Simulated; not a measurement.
Planning a GW calculation on Sr2Nb2O7 (Cmc2_1).

Symmetry: Cmc2_1, No. 36, orthorhombic system. Conventional cell: a = 3.933 Å, b = 26.726 Å, c = 5.683 Å, α = 90.00°, β = 90.00°, γ = 90.00°. Nearest to Sr lie 12 O at 2.54 to 2.98 Å. Nearest to Sr lie 7 O at 2.44 to 3.03 Å. Nearest to Nb lie 6 O at 1.83 to 2.23 Å. Nearest to Nb lie 6 O at 1.84 to 2.19 Å. Nearest to O lie 2 Nb at 1.95 to 2.07 Å and 2 Sr at 2.54 Å. Nearest to O lie 1 Nb at 1.83 Å and 3 Sr at 2.51 to 2.65 Å. Farther neighbours and most contacts between anions are not listed.

```
Sr Nb O
1.0
     1.96650  -13.36300    0.00000
     1.96650   13.36300    0.00000
     0.00000    0.00000    5.68300
Sr Nb O
4 4 14
Direct
  0.55219 0.44781 0.53510
  0.44781 0.55219 0.03510
  0.28846 0.71154 0.48755
  0.71154 0.28846 0.98755
  0.16065 0.83935 0.51509
  0.83935 0.16065 0.01509
  0.94343 0.05657 0.53492
  0.05657 0.94343 0.03492
  0.09355 0.90645 0.33154
  0.90645 0.09355 0.83154
  0.20207 0.79793 0.25820
  0.79793 0.20207 0.75820
  0.54731 0.45269 0.05814
  0.45269 0.54731 0.55814
  0.99403 0.00597 0.28264
  0.00597 0.99403 0.78264
  0.89252 0.10748 0.31716
  0.10748 0.89252 0.81716
  0.35019 0.64981 0.04124
  0.64981 0.35019 0.54124
  0.78751 0.21249 0.23482
  0.21249 0.78751 0.73482
```

Geometry: measured cell, ions relaxed with LDA. The runs that relaxed it are not among those shown. PAW set soft_2, made with PBE.

Runs so far (start LDA, default PAW files, 4×4×2 mesh). Times are wall times on 1 × NVIDIA GB200 (shared by 2 runs) with 24 threads of Arm Neoverse V2, shared host, good to a factor of about two.

| bands summed | cutoff (eV) | gap on the mesh (eV) | time |
| --- | --- | --- | --- |
| 234 | 36 | 4.669 | 12 s |
| 502 | 72 | 4.273 | 28 s |

Question: What should the next rung give, with 979 bands and screening to 120 eV, and where is the limit?

The error falls about as one over the bands when the cutoff rises with them. A line through the two highest rungs given predicts 4.105 eV; the run gave 4.253 eV, a miss of 0.148 eV, so the law fails here: the steps don't follow it yet. The two highest rungs put the limit near 4.231 eV, the pair below near 3.928 eV; neither can be trusted until a further rung is run.

Gaps are over the mesh's points; an edge off the mesh would be missed. Limits: not at the basis limit; no spin-orbit coupling; coarse k mesh.

[Paths, hosts, dates, memory and timing lines, banners, echoed tables and standing remarks are left out of the program output.]

[Logs are printed without paths, hosts, clocks, repeated set-up lines and the standing remarks that a program may print on its own settings, such as how far it seeks lower states.]

[Runs of the session that timed out or met a known fault of the program may be left out.]

[Cells called generated may have been cut or substituted from an entry of the Crystallography Open Database or the Materials Project.]

[Hosts, paths, dates, database ids (printed as entryN), source tags and the programs' standing remarks are cut or masked in the printed files.]
